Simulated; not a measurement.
**The complex Sb_Zn-S_F in KZnF3 (Pm-3m) at charge 0**

One charge state (0) of a complex in KZnF3 (Pm-3m), run in a cell of 40 host atoms with 1 Zn and 1 F taken out and 1 Sb and 1 S put in.

Calculated with an electronic-structure code; plane-wave PAW DFT, PBEsol; relaxation and single points of a defect supercell.

## 1. Set-up

The cell holds 40 atoms: 8 K, 7 Zn, 1 S, 23 F and 1 Sb. Cell: a = 8.104 Å, b = 8.104 Å, c = 8.104 Å, α = 90.0°, β = 90.0°, γ = 90.0°. It derives from KZnF3 (space group Pm-3m). Nearest the centre at fractional (0.875, 0.250, 0.250): S3 at 1.01 Å, Sb22 at 1.01 Å, F24 at 2.27 Å, F30 at 2.27 Å, F25 at 2.27 Å, F34 at 2.27 Å, Zn2 at 3.04 Å, K1 at 3.04 Å.

The host's dielectric constants go in as inputs: 2.43 for the electrons alone, 9.94 with the ions, computed on the host (DFPT, PBEsol).

The cell's shortest repeat is 8.1 Å.

## 2. Relaxation, PBEsol

Each atom starts 0.05 Å or so off its site in a random direction: a symmetric start keeps its symmetry, and would miss off-centre moves and Jahn–Teller distortions. Forces are taken at one point at (¼, ¼, ¼).

q0.relax/input.yaml

```yaml
crystal:
  lattice:
    - [8.10382899, 0.0, 0.0]
    - [0.0, 8.10382899, 0.0]
    - [0.0, 0.0, 8.10382899]
  atoms:
    - { symbol: K, position: [0.0, 0.0, 0.0] }
    - { symbol: Zn, position: [0.25, 0.25, 0.25] }
    - { symbol: S, position: [0.0, 0.25, 0.25] }
    - { symbol: F, position: [0.25, 0.0, 0.25] }
    - { symbol: F, position: [0.25, 0.25, 0.0] }
    - { symbol: K, position: [0.0, 0.0, 0.5] }
    - { symbol: Zn, position: [0.25, 0.25, 0.75] }
    - { symbol: F, position: [0.0, 0.25, 0.75] }
    - { symbol: F, position: [0.25, 0.0, 0.75] }
    - { symbol: F, position: [0.25, 0.25, 0.5] }
    - { symbol: K, position: [0.0, 0.5, 0.0] }
    - { symbol: Zn, position: [0.25, 0.75, 0.25] }
    - { symbol: F, position: [0.0, 0.75, 0.25] }
    - { symbol: F, position: [0.25, 0.5, 0.25] }
    - { symbol: F, position: [0.25, 0.75, 0.0] }
    - { symbol: K, position: [0.0, 0.5, 0.5] }
    - { symbol: Zn, position: [0.25, 0.75, 0.75] }
    - { symbol: F, position: [0.0, 0.75, 0.75] }
    - { symbol: F, position: [0.25, 0.5, 0.75] }
    - { symbol: F, position: [0.25, 0.75, 0.5] }
    - { symbol: K, position: [0.5, 0.0, 0.0] }
    - { symbol: Sb, position: [0.75, 0.25, 0.25] }
    - { symbol: F, position: [0.5, 0.25, 0.25] }
    - { symbol: F, position: [0.75, 0.0, 0.25] }
    - { symbol: F, position: [0.75, 0.25, 0.0] }
    - { symbol: K, position: [0.5, 0.0, 0.5] }
    - { symbol: Zn, position: [0.75, 0.25, 0.75] }
    - { symbol: F, position: [0.5, 0.25, 0.75] }
    - { symbol: F, position: [0.75, 0.0, 0.75] }
    - { symbol: F, position: [0.75, 0.25, 0.5] }
    - { symbol: K, position: [0.5, 0.5, 0.0] }
    - { symbol: Zn, position: [0.75, 0.75, 0.25] }
    - { symbol: F, position: [0.5, 0.75, 0.25] }
    - { symbol: F, position: [0.75, 0.5, 0.25] }
    - { symbol: F, position: [0.75, 0.75, 0.0] }
    - { symbol: K, position: [0.5, 0.5, 0.5] }
    - { symbol: Zn, position: [0.75, 0.75, 0.75] }
    - { symbol: F, position: [0.5, 0.75, 0.75] }
    - { symbol: F, position: [0.75, 0.5, 0.75] }
    - { symbol: F, position: [0.75, 0.75, 0.5] }
  host:
    repeats: [2, 2, 2]
    atoms:
      - { symbol: K, position: [0.0, 0.0, 0.0] }
      - { symbol: Zn, position: [0.5, 0.5, 0.5] }
      - { symbol: F, position: [0.0, 0.5, 0.5] }
      - { symbol: F, position: [0.5, 0.0, 0.5] }
      - { symbol: F, position: [0.5, 0.5, 0.0] }
basis:
  ecutwfc: 420
  xc_grid: 2
hamiltonian:
  xc: pbesol
kpoints:
  mp_grid: { grid: [1, 1, 1], shift: [0.25, 0.25, 0.25] }
scf:
  occupations: { method: fixed }
  max_iter: 80
output:
  forces: true
  charged_corrections:
    epsilon: 2.43
    static_epsilon: 9.94
    defect_position: [0.875, 0.25, 0.25]
relax:
  f_tol: 0.02
  max_steps: 80
  random_displacement: { amplitude: 0.05, seed: 2012 }
checkpoint:
  write: "../q0.relax.run"
  compress: false
  write_wavefunctions: true
  write_every: 100000
```

The run is started by

```
> dft run input.yaml --threads 2 --pin off --max-ram 3768MiB --backend cpu --events-out ev --progress --plain --runs-dir out
```

Numbers of over 12 decimals in the logs are rounded to 6 here.

Output:

```text
[... repeated set-up lines and file paths are left out, and long positions are rounded to six places ...]
Engine: dft, aarch64-unknown-linux-gnu
Pseudopotentials: kind: paw
Pseudopotential: K, paw, valence charge 9, recommended cutoff 420 eV (normal), K.paw
Pseudopotential: Zn, paw, valence charge 12, recommended cutoff 420 eV (normal), Zn.paw
Pseudopotential: S, paw, valence charge 6, recommended cutoff 420 eV (normal), S.paw
Pseudopotential: F, paw, valence charge 7, recommended cutoff 420 eV (normal), F.paw
Pseudopotential: Sb, paw, valence charge 15, recommended cutoff 420 eV (normal), Sb.paw
Functional definition: PBEsol
  exchange = pbesol_x
  correlation = pbesol_c
Crystal: 40 atoms, lattice volume = 532.195 Å³
Basis set: ecut = 420 eV, 10395 PW (Γ), exchange–correlation on 120×120×120 points (8 copies of the dense FFT grid, shifted against one another)
Bands: 209, of which v1, the nominal top of the filled ones, is band 169 counted from 1 (168 counted from 0)
Symmetry: 1 space group operations
k-points: 1
Non-local potential: K, projectors of the file, l = 0: 3, l = 1: 2, l = 2: 2
Non-local potential: Zn, projectors of the file, l = 0: 2, l = 1: 2, l = 2: 3, l = 3: 1
Non-local potential: S, projectors of the file, l = 0: 2, l = 1: 2, l = 2: 2
Non-local potential: F, projectors of the file, l = 0: 2, l = 1: 2, l = 2: 1
Non-local potential: Sb, projectors of the file, l = 0: 2, l = 1: 2, l = 2: 2, l = 3: 2
PAW form: soft (Blöchl's): semilocal exchange-correlation on the pseudo side does not see the compensation charge
PAW frozen core: K, regenerated for the run's functional, and the local potential with it (the file was generated under x = pbe(κ = 0.804, μ = 0.219515), c = pbe(β = 0.066725))
PAW frozen core: Zn, regenerated for the run's functional, and the local potential with it (the file was generated under x = pbe(κ = 0.804, μ = 0.219515), c = pbe(β = 0.066725))
PAW frozen core: S, regenerated for the run's functional, and the local potential with it (the file was generated under x = pbe(κ = 0.804, μ = 0.219515), c = pbe(β = 0.066725))
PAW frozen core: F, regenerated for the run's functional, and the local potential with it (the file was generated under x = pbe(κ = 0.804, μ = 0.219515), c = pbe(β = 0.066725))
PAW frozen core: Sb, regenerated for the run's functional, and the local potential with it (the file was generated under x = pbe(κ = 0.804, μ = 0.219515), c = pbe(β = 0.066725))
PAW one-centre angular grid: K, 110 points (default); XC on 64 Gauss nodes
PAW one-centre angular grid: Zn, 590 points (default); XC on 64 Gauss nodes
PAW one-centre angular grid: S, 110 points (default); XC on 64 Gauss nodes
PAW one-centre angular grid: F, 110 points (default); XC on 64 Gauss nodes
PAW one-centre angular grid: Sb, 590 points (default); XC on 64 Gauss nodes
Initial density: superposition of atomic densities (neutral atoms: chi_scale 0, normalization atom), corrected by the library's trained network
Initial wavefunctions: pseudopotential atomic-orbital guess
Functional: x = pbesol(κ = 0.804, μ = 0.123457), c = pbesol(β = 0.046)
SCF iter   1: F=—  HF=-60825.826096 eV  |F-HF|=—  |Δ(HF+E_count)|=         —  Δρ=1.62e-2  dr2=1.12e0  ethr=1.77e-3  ⟨swp⟩=4.0  Hψ=686  notcnv=0  defer=38
preconditioner: auto → Resta (q_TF=auto, 2.529 Å⁻¹)  ε∞=4.1  [insulator: Δε(μ)=2.361 eV  Ē_g=16.034 eV  n_scr=146 (ndim 8)  ℏωp=28.4 eV  f_vac=0.046  ε∞_Penn≈4.1]
SCF iter   2: F=—  HF=-60825.510402 eV  |F-HF|=—  |Δ(HF+E_count)|=   3.16e-1  Δρ=3.89e-3  dr2=8.16e-2  ethr=3.33e-4  ⟨swp⟩=3.0  Hψ=371  notcnv=0  defer=38
SCF iter   3: F=—  HF=-60825.492887 eV  |F-HF|=—  |Δ(HF+E_count)|=   1.75e-2  Δρ=1.76e-3  dr2=2.56e-2  ethr=2.41e-5  ⟨swp⟩=2.0  Hψ=288  notcnv=0  defer=38
SCF iter   4: F=—  HF=-60825.486180 eV  |F-HF|=—  |Δ(HF+E_count)|=   6.71e-3  Δρ=5.30e-4  dr2=1.38e-3  ethr=7.58e-6  ⟨swp⟩=3.0  Hψ=349  notcnv=0  defer=38
SCF iter   5: F=—  HF=-60825.487239 eV  |F-HF|=—  |Δ(HF+E_count)|=   1.06e-3  Δρ=3.29e-4  dr2=4.65e-4  ethr=4.07e-7  ⟨swp⟩=2.0  Hψ=384  notcnv=0  defer=38
SCF iter   6: F=—  HF=-60825.487123 eV  |F-HF|=—  |Δ(HF+E_count)|=   1.16e-4  Δρ=9.41e-5  dr2=4.48e-5  ethr=1.38e-7  ⟨swp⟩=2.0  Hψ=330  notcnv=0  defer=38
SCF iter   7: F=-60825.487116 eV  HF=-60825.487121 eV  |F-HF|=5.65e-6  |Δ(HF+E_count)|=   1.38e-6  Δρ=4.53e-5  dr2=9.55e-6  ethr=2.96e-9  ⟨swp⟩=5.0  Hψ=708  notcnv=0
SCF 1 converged in 7 iterations: F = -60825.487116 eV  dr2 = 9.55e-6
  greatest PAW one-centre occupation: 1.000 electrons in one spin orbital (limit 2), on the Sb atom at site 21 (counted from 0), in its partial waves of l = 2
relax step   1: F+E_penalty+E_count = -60825.48711578 eV  Δ(F+E_penalty+E_count) = +0.000e0 eV  max|allowed force component| = 9.186e0 eV/Å  Δτ_max = 0.0000 Å  (7 SCF iters, dr2 threshold 1.00e-5 eV, accepted)
[... the SCF cycles and remarks between the steps are left out from here to the last step ...]
relax step   2: F+E_penalty+E_count = -60827.79910686 eV  Δ(F+E_penalty+E_count) = -2.312e0 eV  max|allowed force component| = 2.712e0 eV/Å  Δτ_max = 0.1972 Å  (7 SCF iters, dr2 threshold 1.00e-4 eV, accepted)
relax step   3: F+E_penalty+E_count = -60828.50765752 eV  Δ(F+E_penalty+E_count) = -7.086e-1 eV  max|allowed force component| = 7.132e-1 eV/Å  Δτ_max = 0.2000 Å  (7 SCF iters, dr2 threshold 1.00e-4 eV, accepted)
relax step   4: F+E_penalty+E_count = -60828.72840760 eV  Δ(F+E_penalty+E_count) = -2.208e-1 eV  max|allowed force component| = 5.781e-1 eV/Å  Δτ_max = 0.2000 Å  (6 SCF iters, dr2 threshold 3.52e-5 eV, accepted)
relax step   5: F+E_penalty+E_count = -60828.93487697 eV  Δ(F+E_penalty+E_count) = -2.065e-1 eV  max|allowed force component| = 5.175e-1 eV/Å  Δτ_max = 0.1948 Å  (6 SCF iters, dr2 threshold 2.31e-5 eV, accepted)
relax step   6: F+E_penalty+E_count = -60829.13630239 eV  Δ(F+E_penalty+E_count) = -2.014e-1 eV  max|allowed force component| = 5.651e-1 eV/Å  Δτ_max = 0.2000 Å  (6 SCF iters, dr2 threshold 1.00e-4 eV, accepted)
relax step   7: F+E_penalty+E_count = -60829.28615121 eV  Δ(F+E_penalty+E_count) = -1.498e-1 eV  max|allowed force component| = 3.542e-1 eV/Å  Δτ_max = 0.2000 Å  (6 SCF iters, dr2 threshold 1.00e-4 eV, accepted)
relax step   8: F+E_penalty+E_count = -60829.37489724 eV  Δ(F+E_penalty+E_count) = -8.875e-2 eV  max|allowed force component| = 4.291e-2 eV/Å  Δτ_max = 0.2000 Å  (7 SCF iters, dr2 threshold 4.93e-5 eV, accepted)
relax step   9: F+E_penalty+E_count = -60829.37490299 eV  Δ(F+E_penalty+E_count) = -5.749e-6 eV  max|allowed force component| = 4.307e-2 eV/Å  Δτ_max = 0.0000 Å  (5 SCF iters, accepted)
[...]
relax step  15: F+E_penalty+E_count = -60829.39890245 eV  Δ(F+E_penalty+E_count) = -1.534e-3 eV  max|allowed force component| = 3.869e-2 eV/Å  Δτ_max = 0.0545 Å  (8 SCF iters, accepted)
relax step  16: F+E_penalty+E_count = -60829.39909448 eV  Δ(F+E_penalty+E_count) = -1.920e-4 eV  max|allowed force component| = 2.705e-2 eV/Å  Δτ_max = 0.0340 Å  (7 SCF iters, dr2 threshold 4.09e-7 eV, accepted)
SCF iter   1: F=—  HF=-60829.398465 eV  |F-HF|=—  |Δ(HF+E_count)|=         —  Δρ=4.61e-4  dr2=6.62e-4  ethr=2.26e-6  ⟨swp⟩=5.0  Hψ=450  notcnv=0  defer=38
SCF iter   2: F=—  HF=-60829.398248 eV  |F-HF|=—  |Δ(HF+E_count)|=   2.16e-4  Δρ=2.05e-4  dr2=1.30e-4  ethr=1.96e-7  ⟨swp⟩=2.0  Hψ=395  notcnv=0  defer=38
SCF iter   3: F=—  HF=-60829.398196 eV  |F-HF|=—  |Δ(HF+E_count)|=   5.18e-5  Δρ=4.29e-5  dr2=7.21e-6  ethr=3.86e-8  ⟨swp⟩=2.0  Hψ=329  notcnv=0  defer=36
SCF iter   4: F=—  HF=-60829.399191 eV  |F-HF|=—  |Δ(HF+E_count)|=   9.95e-4  Δρ=2.16e-5  dr2=1.86e-6  ethr=2.13e-9  ⟨swp⟩=2.0  Hψ=329  notcnv=0  defer=36
SCF iter   5: F=—  HF=-60829.399191 eV  |F-HF|=—  |Δ(HF+E_count)|=   3.73e-7  Δρ=6.42e-6  dr2=2.50e-7  ethr=5.49e-10  ⟨swp⟩=2.0  Hψ=329  notcnv=0  defer=36
SCF iter   6: F=-60829.399191 eV  HF=-60829.399191 eV  |F-HF|=5.04e-8  |Δ(HF+E_count)|=   9.12e-9  Δρ=3.63e-6  dr2=5.97e-8  ethr=2.96e-11  ⟨swp⟩=4.0  Hψ=684  notcnv=0
SCF 17 converged in 6 iterations: F = -60829.399191 eV  dr2 = 5.97e-8
relax step  17: F+E_penalty+E_count = -60829.39919098 eV  Δ(F+E_penalty+E_count) = -9.650e-5 eV  max|allowed force component| = 1.239e-2 eV/Å  Δτ_max = 0.0082 Å  (6 SCF iters, accepted)
NSCF: frozen V_eff on 1 k-points
the band table was solved once a step of the walk had ended and its energy, with any forces and stress, was formed, with the checks that follow a solve (948 applications of the Hamiltonian). They found nothing against the state; [...]
SCF converged after 6 iterations
Free energy (F): -60829.399191 eV
Harris-Foulkes:  -60829.399191 eV  (|F-HF|=5.04e-8)
Internal energy: -60829.399191 eV  (E = F + TS)
E sigma→0 (E₀):  -60829.399191 eV
Fermi energy:    5.752552 eV
--- Per-component energies (eV) ---
  E_band       = -1250.097161
  E_kinetic    = 8031.027619
  E_local      = -31535.642918  (includes V_loc(G=0)·N_el)
  E_nonlocal   = 6575.971301
  E_hartree    = 12496.759187
  E_xc         = -4060.827352
  E_vxc        = -4196.745300  (∫ρ·V_xc dr)
  E_paw        = -28227.147057  (= ΣΔE_a)
  E_vpaw       = -5118.279860  (= ΣTr[D̂ρ^β])
  E_aug_tail   = 0.044019  (compensation charges beyond the density's cutoff)
  E_ewald      = -24117.398543
  E_core_change = 7.814553  (= ΣΔE_core)
  E_smearing   = -0.000000  (= −TS)
  E_closure    = -0.000000  (closes the sum)
  Σ components = -60829.399191   (vs F -60829.399191, Δ=0.00e0)
--- Forces (eV/Å), atoms counted from 1 ---
  atom   1  K     -0.00009989     0.00376737     0.00086727
  atom   2  Zn     0.01175172     0.00056312     0.00177942
  atom   3  S     -0.00771881     0.00168439    -0.00397515
  atom   4  F     -0.00153258    -0.00013951     0.00079290
  atom   5  F     -0.00029244    -0.00035502     0.00264414
  atom   6  K     -0.00415265     0.00565387    -0.00156009
  atom   7  Zn     0.00081107    -0.00244149    -0.00147032
  atom   8  F      0.00083541     0.00112949    -0.00141886
  atom   9  F      0.00159155    -0.00274193     0.00025787
  atom  10  F      0.00203125    -0.00153302    -0.00245199
  atom  11  K     -0.00283452    -0.00236427     0.00111535
  atom  12  Zn    -0.00147656    -0.00133646    -0.00290452
  atom  13  F      0.00333006    -0.00114653    -0.00017601
  atom  14  F      0.00332741     0.00186157     0.00071713
  atom  15  F      0.00039814    -0.00062036    -0.00017413
  atom  16  K     -0.00318998    -0.00245028    -0.00042168
  atom  17  Zn     0.00132388     0.00248572     0.00251246
  atom  18  F      0.00184469     0.00058070     0.00119555
  atom  19  F      0.00021453     0.00397982    -0.00019183
  atom  20  F      0.00001130     0.00010685     0.00068504
  atom  21  K     -0.00117558    -0.00023519    -0.00160491
  atom  22  Sb    -0.00152209    -0.00356405     0.01048125
  atom  23  F     -0.00451275    -0.00331507     0.00595288
  atom  24  F      0.00271358    -0.00378597    -0.00078767
  atom  25  F      0.00047705     0.00041943     0.00139844
  atom  26  K      0.00275459     0.00262665     0.00015518
  atom  27  Zn     0.00449346    -0.00203551    -0.01239292
  atom  28  F     -0.00710582    -0.00059266    -0.00065180
  atom  29  F     -0.00062746    -0.00257723    -0.00066067
  atom  30  F      0.00177558    -0.00038912     0.00068708
  atom  31  K      0.00108302     0.00141108    -0.00126255
  atom  32  Zn    -0.00108378    -0.00096375     0.00316099
  atom  33  F     -0.00360972     0.00115051    -0.00102643
  atom  34  F     -0.00038652     0.00253546    -0.00244642
  atom  35  F     -0.00026262     0.00036546    -0.00094175
  atom  36  K      0.00202840    -0.00169727     0.00137288
  atom  37  Zn     0.00042612    -0.00256030    -0.00149559
  atom  38  F     -0.00200113     0.00028102     0.00041862
  atom  39  F      0.00069906     0.00686468    -0.00031316
  atom  40  F     -0.00033260    -0.00060157     0.00210336
  max |Σ_I F_I| component: 3.07e-5 eV/Å
--- Band table (eV) ---
  k-point 0: bands = ["-22.7877", "-22.7067", "-22.6335", "-22.5812", [... 201 left out ...] "15.6218", "15.6550", "15.7553", "15.8363"]
--- Relaxed structure (17 steps of the walk, 17 accepted, 0 SCFs on fresh bases) ---
  F+E_penalty+E_count = -60829.39919098 eV   max|allowed force component| = 1.239e-2 eV/Å
  atoms:
    - { symbol: K, position: [-0.002819, -0.042770, -0.032404] }
    - { symbol: Zn, position: [0.258832, 0.251717, 0.268345] }
    - { symbol: S, position: [0.004688, 0.216076, 0.195212] }
    - { symbol: F, position: [0.296185, -0.008213, 0.254650] }
    - { symbol: F, position: [0.312182, 0.253506, 0.003903] }
    - { symbol: K, position: [0.010231, -0.009182, 0.507269] }
    - { symbol: Zn, position: [0.251835, 0.248425, 0.763157] }
    - { symbol: F, position: [-0.001960, 0.245776, 0.779050] }
    - { symbol: F, position: [0.249225, -0.005062, 0.756897] }
    - { symbol: F, position: [0.204716, 0.244868, 0.524928] }
    - { symbol: K, position: [0.007196, 0.512547, -0.018262] }
    - { symbol: Zn, position: [0.254018, 0.753399, 0.249475] }
    - { symbol: F, position: [0.000599, 0.764351, 0.247489] }
    - { symbol: F, position: [0.248960, 0.509269, 0.252971] }
    - { symbol: F, position: [0.245592, 0.749294, -0.003718] }
    - { symbol: K, position: [0.016107, 0.501917, 0.501984] }
    - { symbol: Zn, position: [0.249149, 0.748619, 0.747518] }
    - { symbol: F, position: [-0.000284, 0.743046, 0.735330] }
    - { symbol: F, position: [0.250066, 0.502161, 0.753926] }
    - { symbol: F, position: [0.252085, 0.752935, 0.501909] }
    - { symbol: K, position: [0.487971, -0.014111, -0.014507] }
    - { symbol: Sb, position: [0.725837, 0.256219, 0.238046] }
    - { symbol: F, position: [0.469130, 0.265678, 0.364563] }
    - { symbol: F, position: [0.706544, -0.013779, 0.219114] }
    - { symbol: F, position: [0.724495, 0.321834, -0.030408] }
    - { symbol: K, position: [0.493251, -0.007618, 0.516586] }
    - { symbol: Zn, position: [0.750457, 0.253162, 0.741037] }
    - { symbol: F, position: [0.501331, 0.248989, 0.724259] }
    - { symbol: F, position: [0.745096, -0.000868, 0.772304] }
    - { symbol: F, position: [0.771047, 0.214487, 0.498603] }
    - { symbol: K, position: [0.482783, 0.519838, -0.010455] }
    - { symbol: Zn, position: [0.751180, 0.750727, 0.248816] }
    - { symbol: F, position: [0.504425, 0.722838, 0.242675] }
    - { symbol: F, position: [0.764950, 0.512963, 0.301977] }
    - { symbol: F, position: [0.755825, 0.723068, -0.006411] }
    - { symbol: K, position: [0.491433, 0.526686, 0.514949] }
    - { symbol: Zn, position: [0.749320, 0.748261, 0.742492] }
    - { symbol: F, position: [0.499547, 0.750019, 0.753466] }
    - { symbol: F, position: [0.755132, 0.504973, 0.700826] }
    - { symbol: F, position: [0.745469, 0.787073, 0.498116] }
```

Elapsed: 2.8 min, on 2 threads of Arm Neoverse V1, shared host; peak memory 1 GiB.

Relaxation path:

| step | energy less that of the first step (eV) | largest force component (eV/Å) |
| --- | --- | --- |
| 1 | 0.0000 | 9.1861 |
| 2 | -2.3120 | 2.7116 |
| 3 | -3.0205 | 0.7132 |
| 4 | -3.2413 | 0.5781 |
| 5 | -3.4478 | 0.5175 |
| 6 | -3.6492 | 0.5651 |
| 7 | -3.7990 | 0.3542 |
| 8 | -3.8878 | 0.0429 |
| 9 | -3.8878 | 0.0431 |
| 10 | -3.8891 | 0.1774 |
| 11 | -3.8930 | 0.1249 |
| 12 | -3.8948 | 0.2817 |
| 13 | -3.9040 | 0.0972 |
| 14 | -3.9103 | 0.0508 |
| 15 | -3.9118 | 0.0387 |
| 16 | -3.9120 | 0.0270 |
| 17 | -3.9121 | 0.0124 |

The atoms that moved most (Å, from the sites as typed, ahead of the random displacement, the mean shift of all atoms taken out):

| atom | dx | dy | dz | length |
| --- | --- | --- | --- | --- |
| F23 | -0.246 | 0.126 | 0.927 | 0.968 |
| F25 | -0.203 | 0.581 | -0.248 | 0.664 |
| S3 | 0.042 | -0.276 | -0.445 | 0.525 |
| F5 | 0.508 | 0.028 | 0.030 | 0.509 |
| F34 | 0.125 | 0.104 | 0.420 | 0.450 |
| F24 | -0.348 | -0.112 | -0.251 | 0.444 |
| K1 | -0.019 | -0.347 | -0.264 | 0.436 |
| F10 | -0.363 | -0.042 | 0.201 | 0.417 |

Final coordinates:

```xyz
40
Lattice="8.1038 0.0000 0.0000 0.0000 8.1038 0.0000 0.0000 0.0000 8.1038" Properties=species:S:1:pos:R:3 pbc="T T T"
K    -0.0228   -0.3466   -0.2626
Zn    2.0975    2.0399    2.1746
S     0.0380    1.7510    1.5820
F     2.4002   -0.0666    2.0636
F     2.5299    2.0544    0.0316
K     0.0829   -0.0744    4.1108
Zn    2.0408    2.0132    6.1845
F    -0.0159    1.9917    6.3133
F     2.0197   -0.0410    6.1338
F     1.6590    1.9844    4.2539
K     0.0583    4.1536   -0.1480
Zn    2.0585    6.1054    2.0217
F     0.0049    6.1942    2.0056
F     2.0175    4.1270    2.0500
F     1.9902    6.0722   -0.0301
K     0.1305    4.0675    4.0680
Zn    2.0191    6.0667    6.0578
F    -0.0023    6.0215    5.9590
F     2.0265    4.0694    6.1097
F     2.0429    6.1017    4.0674
K     3.9544   -0.1144   -0.1176
Sb    5.8821    2.0764    1.9291
F     3.8018    2.1530    2.9544
F     5.7257   -0.1117    1.7757
F     5.8712    2.6081   -0.2464
K     3.9972   -0.0617    4.1863
Zn    6.0816    2.0516    6.0052
F     4.0627    2.0178    5.8693
F     6.0381   -0.0070    6.2586
F     6.2484    1.7382    4.0406
K     3.9124    4.2127   -0.0847
Zn    6.0874    6.0838    2.0164
F     4.0878    5.8578    1.9666
F     6.1990    4.1570    2.4472
F     6.1251    5.8596   -0.0520
K     3.9825    4.2682    4.1731
Zn    6.0724    6.0638    6.0170
F     4.0482    6.0780    6.1060
F     6.1195    4.0922    5.6794
F     6.0412    6.3783    4.0366
```

The largest force component ends at 0.0124 eV/Å, within the tolerance of 0.02 eV/Å. The energy fell by 3.91 eV, counted from the randomly displaced start.

The atoms nearest to the centre after the run:

| atom | distance (Å) |
| --- | --- |
| S3 | 1.174 |
| Sb22 | 1.214 |
| F30 | 2.203 |
| F34 | 2.348 |
| F24 | 2.549 |
| F25 | 2.644 |
| K16 | 3.106 |
| Zn2 | 3.114 |
| K6 | 3.156 |

(Part 1 of 2 ends here.)

[Logs are printed without paths, hosts, clocks, repeated set-up lines and the standing remarks that a program may print on its own settings, such as how far it seeks lower states.]

[Hosts, paths, dates, database ids (printed as entryN), source tags and the programs' standing remarks are cut or masked in the printed files.]

[A defect's name tells the site on which it was built; relaxed atoms can leave that site.]

[For some hosts the program warned that the k-mesh of the response run may be too coarse for force constants and the static dielectric constant; such warnings are not shown here.]
